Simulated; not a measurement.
**SnO2 (P4_2/mnm): Lu_Sn, q = +1**

Aim: the structure, spin and electronic states of Lu_Sn in SnO2 (P4_2/mnm) with charge +1. The model is a cell of 72 host atoms with 1 Sn taken out and 1 Lu put in.

Main program and level: unnamed code; plane-wave PAW DFT, r2SCAN; relaxation and single points of a defect supercell at fixed charge in a uniform background.

## (1) Set-up

The cell holds 72 atoms: 23 Sn, 48 O and 1 Lu. Its edges and angles: a = 9.516 Å, b = 9.516 Å, c = 9.602 Å, α = 90.0°, β = 90.0°, γ = 90.0°. It derives from SnO2 (space group P4_2/mnm). Nearest the centre at fractional (0.500, 0.500, 0.667): Lu68 at 0.00 Å, O71 at 2.06 Å, O18 at 2.06 Å, O28 at 2.07 Å, O45 at 2.07 Å, O34 at 2.07 Å, O51 at 2.07 Å, Sn62 at 3.20 Å. The cell carries charge +1.

Known beforehand: the electronic dielectric constant, (4.60, 4.60, 4.91), and the static one, (13.48, 13.48, 10.42), from a response run on this crystal (DFPT, PBEsol) at that run's own cell.

The cell's shortest repeat is 9.5 Å.

The run is spin-polarised, with the moment locked to 2 μB.

## (2) Relaxing the atoms, r2SCAN

Random displacements of about 0.05 Å break the site symmetry at the start, so that the relaxation can reach a distorted minimum if there is one. Forces are taken at one point at (¼, ¼, ¼). The cell holds 1 electron fewer than the neutral one, with a uniform background that keeps it neutral on the whole. The moment is locked at 2 μB to get this spin state; other moments, where tried, are runs of their own.

The input, qp1_M2.relax/input.yaml:

```yaml
crystal:
  lattice:
    - [9.51550307, 0.0, 0.0]
    - [0.0, 9.51550307, 0.0]
    - [0.0, 0.0, 9.60204439]
  atoms:
    - { symbol: Sn, position: [0.25, 0.25, 0.16666667] }
    - { symbol: Sn, position: [0.0, 0.0, 0.0] }
    - { symbol: O, position: [0.09702862, 0.40297138, 0.16666667] }
    - { symbol: O, position: [0.40297138, 0.09702862, 0.16666667] }
    - { symbol: O, position: [0.15297138, 0.15297138, 0.0] }
    - { symbol: O, position: [0.34702862, 0.34702862, 0.0] }
    - { symbol: Sn, position: [0.25, 0.25, 0.5] }
    - { symbol: Sn, position: [0.0, 0.0, 0.33333333] }
    - { symbol: O, position: [0.09702862, 0.40297138, 0.5] }
    - { symbol: O, position: [0.40297138, 0.09702862, 0.5] }
    - { symbol: O, position: [0.15297138, 0.15297138, 0.33333333] }
    - { symbol: O, position: [0.34702862, 0.34702862, 0.33333333] }
    - { symbol: Sn, position: [0.25, 0.25, 0.83333333] }
    - { symbol: Sn, position: [0.0, 0.0, 0.66666667] }
    - { symbol: O, position: [0.09702862, 0.40297138, 0.83333333] }
    - { symbol: O, position: [0.40297138, 0.09702862, 0.83333333] }
    - { symbol: O, position: [0.15297138, 0.15297138, 0.66666667] }
    - { symbol: O, position: [0.34702862, 0.34702862, 0.66666667] }
    - { symbol: Sn, position: [0.25, 0.75, 0.16666667] }
    - { symbol: Sn, position: [0.0, 0.5, 0.0] }
    - { symbol: O, position: [0.09702862, 0.90297138, 0.16666667] }
    - { symbol: O, position: [0.40297138, 0.59702862, 0.16666667] }
    - { symbol: O, position: [0.15297138, 0.65297138, 0.0] }
    - { symbol: O, position: [0.34702862, 0.84702862, 0.0] }
    - { symbol: Sn, position: [0.25, 0.75, 0.5] }
    - { symbol: Sn, position: [0.0, 0.5, 0.33333333] }
    - { symbol: O, position: [0.09702862, 0.90297138, 0.5] }
    - { symbol: O, position: [0.40297138, 0.59702862, 0.5] }
    - { symbol: O, position: [0.15297138, 0.65297138, 0.33333333] }
    - { symbol: O, position: [0.34702862, 0.84702862, 0.33333333] }
    - { symbol: Sn, position: [0.25, 0.75, 0.83333333] }
    - { symbol: Sn, position: [0.0, 0.5, 0.66666667] }
    - { symbol: O, position: [0.09702862, 0.90297138, 0.83333333] }
    - { symbol: O, position: [0.40297138, 0.59702862, 0.83333333] }
    - { symbol: O, position: [0.15297138, 0.65297138, 0.66666667] }
    - { symbol: O, position: [0.34702862, 0.84702862, 0.66666667] }
    - { symbol: Sn, position: [0.75, 0.25, 0.16666667] }
    - { symbol: Sn, position: [0.5, 0.0, 0.0] }
    - { symbol: O, position: [0.59702862, 0.40297138, 0.16666667] }
    - { symbol: O, position: [0.90297138, 0.09702862, 0.16666667] }
    - { symbol: O, position: [0.65297138, 0.15297138, 0.0] }
    - { symbol: O, position: [0.84702862, 0.34702862, 0.0] }
    - { symbol: Sn, position: [0.75, 0.25, 0.5] }
    - { symbol: Sn, position: [0.5, 0.0, 0.33333333] }
    - { symbol: O, position: [0.59702862, 0.40297138, 0.5] }
    - { symbol: O, position: [0.90297138, 0.09702862, 0.5] }
    - { symbol: O, position: [0.65297138, 0.15297138, 0.33333333] }
    - { symbol: O, position: [0.84702862, 0.34702862, 0.33333333] }
    - { symbol: Sn, position: [0.75, 0.25, 0.83333333] }
    - { symbol: Sn, position: [0.5, 0.0, 0.66666667] }
    - { symbol: O, position: [0.59702862, 0.40297138, 0.83333333] }
    - { symbol: O, position: [0.90297138, 0.09702862, 0.83333333] }
    - { symbol: O, position: [0.65297138, 0.15297138, 0.66666667] }
    - { symbol: O, position: [0.84702862, 0.34702862, 0.66666667] }
    - { symbol: Sn, position: [0.75, 0.75, 0.16666667] }
    - { symbol: Sn, position: [0.5, 0.5, 0.0] }
    - { symbol: O, position: [0.59702862, 0.90297138, 0.16666667] }
    - { symbol: O, position: [0.90297138, 0.59702862, 0.16666667] }
    - { symbol: O, position: [0.65297138, 0.65297138, 0.0] }
    - { symbol: O, position: [0.84702862, 0.84702862, 0.0] }
    - { symbol: Sn, position: [0.75, 0.75, 0.5] }
    - { symbol: Sn, position: [0.5, 0.5, 0.33333333] }
    - { symbol: O, position: [0.59702862, 0.90297138, 0.5] }
    - { symbol: O, position: [0.90297138, 0.59702862, 0.5] }
    - { symbol: O, position: [0.65297138, 0.65297138, 0.33333333] }
    - { symbol: O, position: [0.84702862, 0.84702862, 0.33333333] }
    - { symbol: Sn, position: [0.75, 0.75, 0.83333333] }
    - { symbol: Lu, position: [0.5, 0.5, 0.66666667] }
    - { symbol: O, position: [0.59702862, 0.90297138, 0.83333333] }
    - { symbol: O, position: [0.90297138, 0.59702862, 0.83333333] }
    - { symbol: O, position: [0.65297138, 0.65297138, 0.66666667] }
    - { symbol: O, position: [0.84702862, 0.84702862, 0.66666667] }
  host:
    repeats: [2, 2, 3]
    atoms:
      - { symbol: Sn, position: [0.5, 0.5, 0.5] }
      - { symbol: Sn, position: [0.0, 0.0, 0.0] }
      - { symbol: O, position: [0.19405723, 0.80594277, 0.5] }
      - { symbol: O, position: [0.80594277, 0.19405723, 0.5] }
      - { symbol: O, position: [0.30594277, 0.30594277, 0.0] }
      - { symbol: O, position: [0.69405723, 0.69405723, 0.0] }
total_charge: 1
basis:
  ecutwfc: 500
  xc_grid: 2
hamiltonian:
  xc: r2scan
  pseudopotentials: { kind: paw, paw: { folder: soft_1 } }
kpoints:
  mp_grid: { grid: [1, 1, 1], shift: [0.25, 0.25, 0.25] }
magnetization:
  spin_polarized: true
  initial_magnetization: 2
  spin_locking: { lock_magnetization: hard }
scf:
  occupations: { method: fixed }
  max_iter: 100
output:
  forces: true
  charged_corrections:
    epsilon: [4.6, 4.6, 4.91]
    static_epsilon: [13.48, 13.48, 10.42]
    defect_position: [0.5, 0.5, 0.666667]
relax:
  f_tol: 0.02
  max_steps: 80
  random_displacement: { amplitude: 0.05, seed: 6501 }
checkpoint:
  write: "../qp1_M2.relax.run"
  compress: false
  write_wavefunctions: true
  write_every: 100000
```

The run is started by

```
$ dft run input.yaml --threads 4 --pin off --max-ram 15073MiB --backend cpu --events-out ev --progress --plain --runs-dir out
```

Numbers of over 12 decimals in the logs are rounded to 6 here.

The log of the run:

```text
[... repeated set-up lines and file paths are left out, and long positions are rounded to six places ...]
Warning: This run holds its total moment fixed (magnetization.spin_locking.lock_magnetization: hard) and mixes its density by anderson or broyden (scf.mixing.algorithm, typed or taken by auto). [...]
Engine: dft, aarch64-unknown-linux-gnu
Pseudopotentials: kind: paw
Pseudopotential: Sn, paw, valence charge 14, recommended cutoff 500 eV (meta_gga), soft_1/Sn.paw
Pseudopotential: O, paw, valence charge 6, recommended cutoff 500 eV (meta_gga), soft_1/O.paw
Pseudopotential: Lu, paw, valence charge 25, recommended cutoff 500 eV (meta_gga), soft_1/Lu.paw
Functional definition: r2SCAN
  parameter k0 = 0.174
  parameter k1 = 0.065
  parameter a1 = 4.9479
  exchange = r2scan_x(k0 = k0, k1 = k1, a1 = a1)
  correlation = r2scan_c
Crystal: 72 atoms, lattice volume = 869.415 Å³
Basis set: ecut = 500 eV, 22119 PW (Γ), exchange–correlation on 144×144×144 points (8 copies of the dense FFT grid, shifted against one another)
Bands: 390, of which v1, the nominal top of the filled ones, is band 317 counted from 1 (316 counted from 0)
Symmetry: 1 space group operations
k-points: 1
Non-local potential: Sn, projectors of the file, l = 0: 2, l = 1: 2, l = 2: 2, l = 3: 1
Non-local potential: O, projectors of the file, l = 0: 2, l = 1: 2, l = 2: 1
Non-local potential: Lu, projectors of the file, l = 0: 3, l = 1: 2, l = 2: 2, l = 3: 3
PAW form: soft (Blöchl's): semilocal exchange-correlation on the pseudo side does not see the compensation charge
PAW frozen core: Sn, regenerated for the run's functional (the file was generated under x = pbe(κ = 0.804, μ = 0.219515), c = pbe(β = 0.066725))
PAW frozen core: O, regenerated for the run's functional (the file was generated under x = pbe(κ = 0.804, μ = 0.219515), c = pbe(β = 0.066725))
PAW frozen core: Lu, regenerated for the run's functional (the file was generated under x = pbe(κ = 0.804, μ = 0.219515), c = pbe(β = 0.066725))
PAW one-centre angular grid: Sn, 590 points (default); XC on 160 Gauss nodes
PAW one-centre angular grid: O, 302 points (default); XC on 160 Gauss nodes
PAW one-centre angular grid: Lu, 974 points (default); XC on 160 Gauss nodes
Initial density: superposition of atomic densities (chi_scale 0.1, normalization cell, long waves kept (reshape's long-wave potential 0.37 eV rms))
Starting moments: Σ|m| = 2 μB on 72 of 72 sites
Initial wavefunctions: pseudopotential atomic-orbital guess
Functional: x = r2scan, c = r2scan; τ floored in thin density (d = 2e-4 eV/Å³)
SCF iter   1: F=—  HF=-180962.222479 eV  |F-HF|=—  |Δ(HF+E_count)|=         —  Δρ=4.59e-2 (↑4.49e-2 ↓4.59e-2)  dr2=9.28e1  dr2_τ=1.68e0  dr2_m=3.85e-1  M=2.000 μB ∫|m|=2.131 μB  β_m=1.20  ethr=3.10e-3  ⟨swp⟩=4.0  Hψ=2651  notcnv=0  defer=138
preconditioner: auto → Resta (q_TF=auto, 2.588 Å⁻¹)  ε∞=3.4  [insulator: Δε(μ)=0.052 eV  Ē_g=20.492 eV  n_scr=250 (ndim 8)  ℏωp=31.5 eV  f_vac=0.000  ε∞_Penn≈3.4]
spin=Collinear: Resta preconditioning applied to the charge; magnetization (m = ρ↑ − ρ↓) channel mixes plain (no charge-response kernel on spin).
SCF iter   2: F=—  HF=-180949.159016 eV  |F-HF|=—  |Δ(HF+E_count)|=    1.31e1  Δρ=2.97e-2 (↑2.91e-2 ↓2.97e-2)  dr2=3.50e1  dr2_τ=1.59e-1  dr2_m=1.98e-1  M=2.000 μB ∫|m|=2.356 μB  β_m=1.20  ethr=3.10e-3  ⟨swp⟩=2.5  Hψ=1491  notcnv=0  defer=140  κ⁻¹=1.0e0(r=1)
SCF iter   3: F=—  HF=-180945.278733 eV  |F-HF|=—  |Δ(HF+E_count)|=    3.88e0  Δρ=2.39e-2 (↑1.52e-2 ↓2.39e-2)  dr2=8.45e0  dr2_τ=1.63e-1  dr2_m=7.80e-1  M=2.000 μB ∫|m|=2.530 μB  β_m=1.20  ethr=3.10e-3  ⟨swp⟩=3.0  Hψ=2150  notcnv=0  defer=139  κ⁻¹=1.9e-1(r=2)
SCF iter   4: F=—  HF=-180945.089474 eV  |F-HF|=—  |Δ(HF+E_count)|=   1.89e-1  Δρ=1.34e-2 (↑1.18e-2 ↓1.34e-2)  dr2=3.66e0  dr2_τ=4.43e-2  dr2_m=5.73e-2  M=2.000 μB ∫|m|=2.390 μB  β_m=1.20  ethr=1.33e-3  ⟨swp⟩=2.5  Hψ=1005  notcnv=0  defer=142  κ⁻¹=3.8e-2(r=3)
SCF iter   5: F=—  HF=-180945.272234 eV  |F-HF|=—  |Δ(HF+E_count)|=   1.83e-1  Δρ=1.43e-2 (↑6.69e-3 ↓1.43e-2)  dr2=1.96e0  dr2_τ=3.53e-2  dr2_m=3.26e-1  M=2.000 μB ∫|m|=2.369 μB  β_m=1.20  ethr=5.77e-4  ⟨swp⟩=2.5  Hψ=1285  notcnv=0  defer=142  κ⁻¹=2.2e-2(r=4)
SCF iter   6: F=—  HF=-180945.311604 eV  |F-HF|=—  |Δ(HF+E_count)|=   3.94e-2  Δρ=8.01e-3 (↑5.96e-3 ↓8.01e-3)  dr2=1.03e0  dr2_τ=1.72e-2  dr2_m=6.61e-2  M=2.000 μB ∫|m|=2.336 μB  β_m=1.20  ethr=3.10e-4  ⟨swp⟩=2.5  Hψ=1488  notcnv=0  defer=142  κ⁻¹=9.2e-3(r=5)
SCF iter   7: F=—  HF=-180945.663207 eV  |F-HF|=—  |Δ(HF+E_count)|=   3.52e-1  Δρ=3.29e-2 (↑3.72e-3 ↓3.29e-2)  dr2=9.84e0  dr2_τ=1.49e-2  dr2_m=2.07e0  M=2.000 μB ∫|m|=2.393 μB  β_m=1.20  ethr=1.62e-4  ⟨swp⟩=3.0  Hψ=1285  notcnv=0  defer=142  κ⁻¹=4.0e-3(r=6)
SCF iter   8: F=—  HF=-180945.510461 eV  |F-HF|=—  |Δ(HF+E_count)|=   1.53e-1  Δρ=6.79e-3 (↑3.14e-3 ↓6.79e-3)  dr2=4.87e-1  dr2_τ=1.16e-2  dr2_m=8.44e-2  M=2.000 μB ∫|m|=2.316 μB  β_m=1.20  ethr=1.62e-4  ⟨swp⟩=2.5  Hψ=1488  notcnv=0  defer=142  κ⁻¹=2.0e-3(r=7)
SCF iter   9: F=—  HF=-180945.604772 eV  |F-HF|=—  |Δ(HF+E_count)|=   9.43e-2  Δρ=1.16e-2 (↑2.19e-3 ↓1.16e-2)  dr2=1.34e0  dr2_τ=3.29e-3  dr2_m=2.18e-1  M=2.000 μB ∫|m|=2.324 μB  β_m=1.20  ethr=7.68e-5  ⟨swp⟩=2.5  Hψ=1284  notcnv=0  defer=142  κ⁻¹=7.9e-4(r=8)
[...]
NSCF: frozen V_eff on 1 k-points
the band table was solved once a step of the walk had ended and its energy, with any forces and stress, was formed, with the checks that follow a solve (3384 applications of the Hamiltonian). They found nothing against the state; [...]
iter 1 solved again at ethr=1.30e-12 eV; its pass at ethr=3.10e-3 eV (dr2=8.23e-9 eV) is discarded
SCF iter   1: F=—  HF=-180947.550113 eV  |F-HF|=—  |Δ(HF+E_count)|=         —  Δρ=7.95e-7 (↑5.66e-7 ↓7.95e-7)  dr2=8.29e-9  dr2_τ=1.21e-10  dr2_m=6.32e-10  M=2.000 μB ∫|m|=2.324 μB  β_m=1.20  ethr=1.30e-12  ⟨swp⟩=2.0  Hψ=2797  notcnv=0
SCF iter   2: F=-180947.550113 eV  HF=-180947.550113 eV  |F-HF|=2.07e-9  |Δ(HF+E_count)|=   2.36e-9  Δρ=5.63e-7 (↑4.64e-7 ↓5.63e-7)  dr2=3.78e-9  dr2_τ=6.09e-11  dr2_m=3.95e-10  M=2.000 μB ∫|m|=2.324 μB  ethr=1.30e-12  ⟨swp⟩=4.0  Hψ=2060  notcnv=0
SCF 7 converged in 2 iterations: F = -180947.550113 eV  dr2 = 3.78e-9
NSCF: frozen V_eff on 1 k-points
the band table was solved once a step of the walk had ended and its energy, with any forces and stress, was formed, with the checks that follow a solve (2468 applications of the Hamiltonian). They found nothing against the state; [...]
SCF converged after 2 iterations
Stability not checked: this state was not tested for a lower state beside it, because the mixer in use, unlike msr1, does not test its closes by its own steps (another_mixer; see scf.mixing.algorithm and scf.lower_state_search)
Magnetization: 2.0000 μB (318.0000 up, 316.0000 down)
Absolute magnetization: 2.3323 μB (∫|ρ↑−ρ↓|, with the PAW one-centre terms)
Spin contamination: 0.0032 ħ² per cell (⟨S²⟩ above its minimum at these occupations)
Per-site moments (μB) at R_I (Å): [(-0.000113788, 0.848060), (-0.000618439, 0.846530), (0.025551, 0.848229), [... 69 left out ...]
Free energy (F): -180947.550113 eV
Harris-Foulkes:  -180947.550113 eV  (|F-HF|=2.07e-9)
Internal energy: -180947.550113 eV  (E = F + TS)
E sigma→0 (E₀):  -180947.550113 eV
Fermi energy:    8.717414 (↑ 8.746474, ↓ 8.649362) eV
--- Per-component energies (eV) ---
  E_band       = -1854.492417
  E_kinetic    = 12499.577478
  E_local      = -44764.804347  (includes V_loc(G=0)·N_el)
  E_nonlocal   = 6493.266142
  E_hartree    = 20144.426637
  E_xc         = -6239.338130
  E_vxc        = -7104.147853  (∫ρ·V_xc dr)
  E_paw        = -116543.497461  (= ΣΔE_a)
  E_vpaw       = -9711.581303  (= ΣTr[D̂ρ^β])
  E_aug_tail   = 0.014781  (compensation charges beyond the density's cutoff)
  E_vtau       = 444.331241  (kinetic-family band-sum trace: ∫τ·v_τ [+ j·A + Jᵃ·Aᵃ] dr)
  E_ewald      = -52553.247532
  E_core_change = 16.052318  (= ΣΔE_core)
  E_smearing   = -0.000000  (= −TS)
  E_closure    = -0.000000  (closes the sum)
  E_deformation_potential = 17.828161  (in the stress; not in F)
  Σ components = -180947.550113   (vs F -180947.550113, Δ=0.00e0)
--- Forces (eV/Å), atoms counted from 1 ---
  atom   1  Sn    -0.00289626     0.00347920     0.00044326
  atom   2  Sn    -0.00020730    -0.00185729     0.00041643
  [... 15 atoms left out ...]
  atom  18  O      0.00225235    -0.00068425    -0.00166433
  [... 9 atoms left out ...]
  atom  28  O      0.00121314    -0.00088434    -0.00059399
  [... 5 atoms left out ...]
  atom  34  O      0.00089110    -0.00027410     0.00015815
  [... 10 atoms left out ...]
  atom  45  O     -0.00043169    -0.00274261     0.00011648
  [... 5 atoms left out ...]
  atom  51  O      0.00203642    -0.00098005    -0.00179312
  [... 1 atom left out ...]
  atom  53  O      0.00020522    -0.00076671    -0.00038598
  [... 2 atoms left out ...]
  atom  56  Sn     0.00653944     0.00152018     0.00176805
  [... 5 atoms left out ...]
  atom  62  Sn    -0.00070288     0.00482874    -0.00117671
  [... 5 atoms left out ...]
  atom  68  Lu    -0.00017668     0.00085717     0.00205438
  [... 2 atoms left out ...]
  atom  71  O      0.00150931    -0.00082803     0.00047267
  [... 1 atom left out ...]
  max |Σ_I F_I| component: 1.79e-3 eV/Å
--- Charged-cell corrections in eV (Makov–Payne, q = +1.000 e, ε = [13.480, 13.480, 10.420]) ---
  F (periodic)     = -180947.550113  (uncorrected; the corrections below are reported, never added to it)
  E_corr1          = +0.171879  (monopole, q²α_M/2ε̄L, of the cell on which ε is isotropic)
  F Makov-Payne    = -180947.378233  (F + E_corr1; no measured alignment; for a localised charge, not one spread in a band: unchecked)
  no potential alignment in this run, which stands beside a crystal: run the host's input off dft write-host-input, and read the two finished runs by dft place-levels (neither reads a slab, a wire or a sheet, whose cell leaves a vacuum)
--- Band table (eV) ---
  k-point 0 ↑: bands = ["-45.7273", "-16.0591", "-16.0516", "-15.8877", [... 382 left out ...] "20.9755", "21.0144", "21.0327", "21.0751"]
  k-point 0 ↓: bands = ["-45.6787", "-16.0413", "-15.9977", "-15.8826", [... 382 left out ...] "20.9910", "21.0316", "21.0544", "21.0974"]
--- Relaxed structure (6 steps of the walk, 6 accepted, 0 SCFs on fresh bases) ---
  F+E_penalty+E_count = -180947.55011284 eV   max|allowed force component| = 7.269e-3 eV/Å
  atoms:
    - { symbol: Sn, position: [0.249931, 0.249674, 0.166072] }
    - { symbol: Sn, position: [-0.000385, -0.000565, 4.3080782034277784e-5] }
    [... 15 atoms left out ...]
    - { symbol: O, position: [0.340807, 0.340792, 0.665915] }
    [... 9 atoms left out ...]
    - { symbol: O, position: [0.398697, 0.600073, 0.489785] }
    [... 5 atoms left out ...]
    - { symbol: O, position: [0.398797, 0.600196, 0.842324] }
    [... 10 atoms left out ...]
    - { symbol: O, position: [0.600261, 0.398667, 0.489854] }
    [... 5 atoms left out ...]
    - { symbol: O, position: [0.600288, 0.398728, 0.842366] }
    [... 1 atom left out ...]
    - { symbol: O, position: [0.651683, 0.153846, 0.666011] }
    [... 2 atoms left out ...]
    - { symbol: Sn, position: [0.499649, 0.499704, 0.001490] }
    [... 5 atoms left out ...]
    - { symbol: Sn, position: [0.499408, 0.499054, 0.330671] }
    [... 5 atoms left out ...]
    - { symbol: Lu, position: [0.499526, 0.499436, 0.666067] }
    [... 2 atoms left out ...]
    - { symbol: O, position: [0.658194, 0.658122, 0.666256] }
    [... 1 atom left out ...]
```

Wall time 19 min (4 threads of Arm Neoverse V2, shared host); peak memory 5 GiB.

Step by step:

| step | energy less that of the first step (eV) | largest force component (eV/Å) |
| --- | --- | --- |
| 1 | 0.0000 | 2.7490 |
| 2 | -1.6453 | 0.8746 |
| 3 | -1.9591 | 0.0904 |
| 4 | -1.9636 | 0.0321 |
| 5 | -1.9642 | 0.0219 |
| 6 | -1.9644 | 0.0073 |

The atoms that moved most (Å, from the sites as typed, ahead of the random displacement, the mean shift of all atoms taken out):

| atom | dx | dy | dz | length |
| --- | --- | --- | --- | --- |
| O28 | -0.036 | 0.035 | -0.092 | 0.105 |
| O34 | -0.035 | 0.036 | 0.092 | 0.105 |
| O51 | 0.035 | -0.035 | 0.092 | 0.105 |
| O45 | 0.035 | -0.035 | -0.092 | 0.104 |
| O71 | 0.054 | 0.055 | 0.002 | 0.077 |
| O18 | -0.055 | -0.054 | -0.002 | 0.077 |
| O47 | 0.020 | -0.028 | -0.009 | 0.036 |
| O29 | -0.029 | 0.020 | -0.009 | 0.036 |

The largest force component ends at 0.0073 eV/Å, within the tolerance of 0.02 eV/Å. The energy fell by 1.96 eV, counted from the randomly displaced start.

Neighbours of Lu68 at the end:

| atom | distance (Å) |
| --- | --- |
| O71 | 2.135 |
| O18 | 2.135 |
| O45 | 2.168 |
| O34 | 2.168 |
| O28 | 2.169 |
| O51 | 2.169 |
| Sn62 | 3.220 |
| Sn56 | 3.221 |

(Part 1 of 2 ends here.)

[Logs are printed without paths, hosts, clocks, repeated set-up lines and the standing remarks that a program may print on its own settings, such as how far it seeks lower states.]

[Hosts, paths, dates, database ids (printed as entryN), source tags and the programs' standing remarks are cut or masked in the printed files.]

[A defect's name tells the site on which it was built; relaxed atoms can leave that site.]

[For some hosts the program warned that the k-mesh of the response run may be too coarse for force constants and the static dielectric constant; such warnings are not shown here.]
